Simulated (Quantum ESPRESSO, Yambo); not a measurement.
CdS (Hawleyite), treated twice.

It takes space group F-43m (No. 216, cubic). Conventional cell: a = 5.833 Å, b = 5.833 Å, c = 5.833 Å, α = 90.00°, β = 90.00°, γ = 90.00°. Nearest to Cd lie 4 S at 2.53 Å. Nearest to S lie 4 Cd at 2.53 Å. Farther neighbours and most contacts between anions are not listed.

```
Cd S
1.0
     0.00000    2.91650    2.91650
     2.91650    0.00000    2.91650
     2.91650    2.91650    0.00000
Cd S
1 1
Direct
  0.00000 0.00000 0.00000
  0.25000 0.25000 0.25000
```

The cell and positions come from the Crystallography Open Database and are kept as given unless a step says otherwise.

The first (Yambo, G0W0 on PBE, norm-conserving files, 4×4×4 mesh, 142 bands, screening to 142.9 eV, Godby-Needs plasmon pole) moved the gap on the mesh from 1.14 eV to 2.14 eV.

**Question.** What gap does the second give (Yambo, G0W0 on PBE with spin-orbit coupling, norm-conserving files, 4×4×4 mesh, 116 bands, screening to 88.4 eV, Godby-Needs plasmon pole)?

2.05 eV, that is −0.09 eV from the first. Spin-orbit coupling splits the edge states.

In the G0W0 run levels were corrected at 1 k point alone, so a gap called «on the mesh» is the least over those, and an edge elsewhere would be missed.

The 4×4×4 mesh is coarse for this cell, which bears on the long-range parts of exchange and screening.

Measured cost of this study's runs, whether or not they are used above (CdS, 2 atoms, cutoff 94 Ry), all on 4 MPI ranks of Arm Neoverse V1, shared host:

| program | run | level | k-mesh | bands | wall time |
| --- | --- | --- | --- | --- | --- |
| Quantum ESPRESSO's pw.x | SCF | PBE | 6×6×6 | – | 9 s |
| Quantum ESPRESSO's pw.x | states at fixed density | PBE | 4×4×4 | 142 | 15 s |
| Quantum ESPRESSO's pw.x | SCF | PBE, spin-orbit | 6×6×6 | – | 35 s |
| Quantum ESPRESSO's pw.x | states at fixed density | PBE, spin-orbit | 4×4×4 | 284 | 84 s |

Each time is that of one step. Some steps read the files of earlier runs, which need not all be listed here.

[Paths, hosts, dates, memory and timing lines, banners, echoed tables and standing remarks are left out of the program output.]

[Logs are printed without paths, hosts, clocks, repeated set-up lines and the standing remarks that a program may print on its own settings, such as how far it seeks lower states.]

[Runs of the session that timed out or met a known fault of the program may be left out.]

[Hosts, paths, dates, database ids (printed as entryN), source tags and the programs' standing remarks are cut or masked in the printed files.]

[This study's Quantum ESPRESSO runs used version 7.5.]
